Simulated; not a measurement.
# One crystal, many levels of theory: WSe2 (layers cut from the bulk crystal), part 2 of 2

Aim: the gap of WSe2 (layers cut from the bulk crystal) at several levels of theory on one structure, with the time that each takes.

Density functionals, hybrids and G0W0, plane waves, PAW. Known limits of the many-body steps: finite bands, screening cutoff and k mesh; no spin-orbit coupling in G0W0; screening cutoff under 40 eV in some runs.

So far. Step 3 (PBEsol+SOC on the 6×6×1 mesh): Over mesh and listed points the gap is 1.326 eV, from k = (0.333, 0.333, 0.000) to k = (0.167, 0.167, 0.000). The least direct gap found is 1.519 eV, at k = (0.333, 0.333, 0.000). PBEsol+SOC against PBEsol: 1.326 − 1.648 = −0.322 eV, with the same mesh, set of files (read in its fully relativistic form for the spin-orbit run) and cutoff, and both edges at the same k points.

### Step 5. G0W0@PBEsol, 6×6×1 mesh, 361 empty bands, screening to 70 eV, PAW set soft_1 files

G0W0 replaces the xc potential by a self-energy built once from the orbitals of the start. Levels are corrected in the window of bands that the input names, at points of the mesh.

This step: G0W0 on PBEsol, plane waves, PAW; PAW set soft_1.

Input file input.yaml:

```yaml
crystal:
  lattice:
    - [3.2404767544, 0.0, 0.0]
    - [-1.6202383772, 2.8063351897, 0.0]
    - [0.0, 0.0, 29.9]
  atoms:
    - { symbol: Se, position: [0.3333333333, 0.6666666667, 0.4437964158] }
    - { symbol: W, position: [0.6666666667, 0.3333333333, 0.5] }
    - { symbol: Se, position: [0.3333333333, 0.6666666667, 0.5562035842] }
  periodic: [true, true, false]
kpoints:
  mp_grid: { grid: [6, 6, 1] }
hamiltonian:
  xc: pbesol
  pseudopotentials: { kind: paw, paw: { folder: soft_1 }, xc_functional: pbe }
scf:
  occupations: { method: fixed }
  convergence: { dr2_threshold: 1.0e-10 }
gw:
  n_empty_bands: 361
  ecut_chi: 70.0
  qp_bands: [v2, c2]
  qp_kpoints: band_edges
  screening: { model: contour_deformation }
```

Launch:

```
dft run input.yaml --threads 2 --pin off --max-ram 92160MiB --backend cuda --events-out ev --progress --plain --runs-dir out --devices 1 --max-vram 13GiB
```

Numbers of over 12 decimals in the logs are rounded to 6 here.

Output:

```text
GPUs: using 1 of 1 available (devices: 1).
[...]
GPU FFT provider: cuFFT
GPU libraries: cuBLAS 13.8.2, cuFFT 12.4.0, cuSOLVER 12.3.4
Crystal: 3 atoms, lattice volume = 271.907 Å³
Basis set: ecut = 420 eV, 5415 PW (Γ)
Bands: 28, of which v1, the nominal top of the filled ones, is band 23 counted from 1 (22 counted from 0)
Symmetry: 12 space group operations
[...]
k-points: 7 of 36 (time reversal used)
[...]
1    25     -2.4419   -13.6835    -3.8514   -18.2593  0.7462    -1.7014    -1.7174  root
[...]
6    22     -7.5534   -19.5211     2.4514   -16.7542  0.7110    -7.8729    -7.8689  root
     6    23     -5.1044   -18.4766     0.5118   -17.9051  0.7367    -5.1642    -5.1641  root
     6    24     -3.2913   -15.5878    -3.6661   -19.9656  0.7331    -2.5654    -2.5796  root
     6    25     -2.3551   -12.5017    -3.9384   -17.0946  0.7428    -1.6872    -1.7007  root
[key lines of the parts left out:]
SCF converged after 11 iterations
Free energy (F): -21107.748075 eV
Fermi energy:    -5.104427 eV
```

Run time: 20 s. Hardware: 1 × NVIDIA H100 80GB HBM3 (shared by 6 runs) with 2 threads of AMD EPYC 7R13 (Zen 3), shared host; peak memory 1.6 GiB.

This step gave:

| Quantity | Value |
| --- | --- |
| bands summed | 384 |
| plane waves in the screening matrix | 353 |
| G0W0 gap over the corrected points | 2.283 eV |
| k of the valence top | 0.3333, 0.3333, 0 |
| k of the conduction bottom | 0.1667, 0.1667, 0 |
| starting gap on the mesh | 1.648 eV |
| Z at the valence top | 0.7367 |
| Z at the conduction bottom | 0.7450 |
| least direct G0W0 gap over the corrected points | 2.585 eV |

Over all 7 irreducible mesh points the G0W0 gap is 2.283 eV, from k = (0.333, 0.333, 0.000) to k = (0.167, 0.167, 0.000). The PBEsol gap of this run on the mesh is 1.648 eV. The two states that bound the G0W0 gap lie that far apart at the start, so the correction of the gap is 2.283 − 1.648 = +0.635 eV.

### Step 6. All levels together

Each gap is the least one over the points named; times are wall times on shared hosts, not benchmarks. A G0W0 time includes the run's own self-consistent start. Runs with listed points see these and the mesh alone, so an edge that moves elsewhere is missed. Rows marked * are further runs, not shown as steps, whose inputs differ from the G0W0 step on the same start in the columns given; solver thresholds can differ too.

```tsv
level	mesh	files, cutoff	bands summed, screening	points	gap (eV)	valence top	conduction bottom	least direct gap (eV)	time
PBEsol	6×6×1	soft_1 PAW, 420 eV	-	mesh and path	1.648	(0.333, 0.333, 0.000)	(0.167, 0.167, 0.000)	1.813	6 s
PBEsol+SOC	6×6×1	soft_1 PAW, 420 eV	-	mesh and listed points	1.326	(0.333, 0.333, 0.000)	(0.167, 0.167, 0.000)	1.519	7.6 s
HSE06	6×6×1	soft_1 PAW, 420 eV	-	mesh and listed points	2.187	(0.333, 0.333, 0.000)	(0.167, 0.167, 0.000)	2.322	22 s
G0W0@PBEsol*	6×6×1	soft_1 PAW, 420 eV	167, 38 eV	all 7 irreducible mesh points	2.246	(0.333, 0.333, 0.000)	(0.167, 0.167, 0.000)	2.610	10 s
G0W0@PBEsol	6×6×1	soft_1 PAW, 420 eV	384, 70 eV	all 7 irreducible mesh points	2.283	(0.333, 0.333, 0.000)	(0.167, 0.167, 0.000)	2.585	20 s
```

### Step 7. Results

* PBEsol, over mesh and path: 1.648 eV
* PBEsol+SOC, over mesh and listed points: 1.326 eV
* HSE06, over mesh and listed points: 2.187 eV
* G0W0@PBEsol (384 bands, 6×6×1), over all 7 irreducible mesh points: 2.283 eV
* known limits: finite bands, screening cutoff and k mesh; no spin-orbit coupling in G0W0; screening cutoff under 40 eV in some runs

What this shows: The rows run from 1.326 eV (PBEsol+SOC) to 2.283 eV (G0W0@PBEsol (384 bands, 6×6×1)). They differ in bands and screening cutoff of G0W0 and the points over which the gap was sought as well as in level, so only pairs that share these are like for like. PBEsol+SOC against PBEsol: 1.326 − 1.648 = −0.322 eV, with the same mesh, set of files (read in its fully relativistic form for the spin-orbit run) and cutoff, and both edges at the same k points. The spin-orbit run sees mesh and listed points alone, so its gap is an upper bound: the coupling can move an edge off these points, the more so as this crystal has no centre of inversion, and the change over the zone, its sign included where it is small, is not known. HSE06 against PBEsol: 2.187 − 1.648 = +0.539 eV, with the same mesh, files and cutoff, and both edges at the same k points. G0W0@PBEsol (384 bands, 6×6×1) moves the gap of its own start on the mesh by 2.283 − 1.648 = +0.635 eV, between the same two levels. Both edges that PBEsol shows over mesh and path lie at k points where levels were corrected. Levels at other points were not corrected, so a lower G0W0 gap elsewhere in the zone is not ruled out. What spin-orbit coupling does to the G0W0 levels was not computed, so no sum with the G0W0 gap is formed. For G0W0@PBEsol: from 167 bands and 38 eV to 384 bands and 70 eV the gap moves by 2.283 − 2.246 = +0.037 eV; bands and screening cutoff rise together, so their parts are not told apart. Two runs can't test a law of convergence, so the limit is not known. The G0W0 runs are scalar-relativistic. No pair of G0W0 runs that differ in the mesh alone is shown (6×6×1 is a supercell whose nearest images lie 19 Å apart), so the error from the mesh is not known here. G0W0 is shown with one set of atomic data (soft_1 PAW), so the error from the files is not known here. A screening cutoff under 40 eV is crude: G0W0@PBEsol with 167 bands at 38 eV.

[Paths, hosts, dates, memory and timing lines, banners, echoed tables and standing remarks are left out of the program output.]

[Logs are printed without paths, hosts, clocks, repeated set-up lines and the standing remarks that a program may print on its own settings, such as how far it seeks lower states.]

[Runs of the session that timed out or met a known fault of the program may be left out.]

[Cells called generated may have been cut or substituted from an entry of the Crystallography Open Database or the Materials Project.]

[Hosts, paths, dates, database ids (printed as entryN), source tags and the programs' standing remarks are cut or masked in the printed files.]
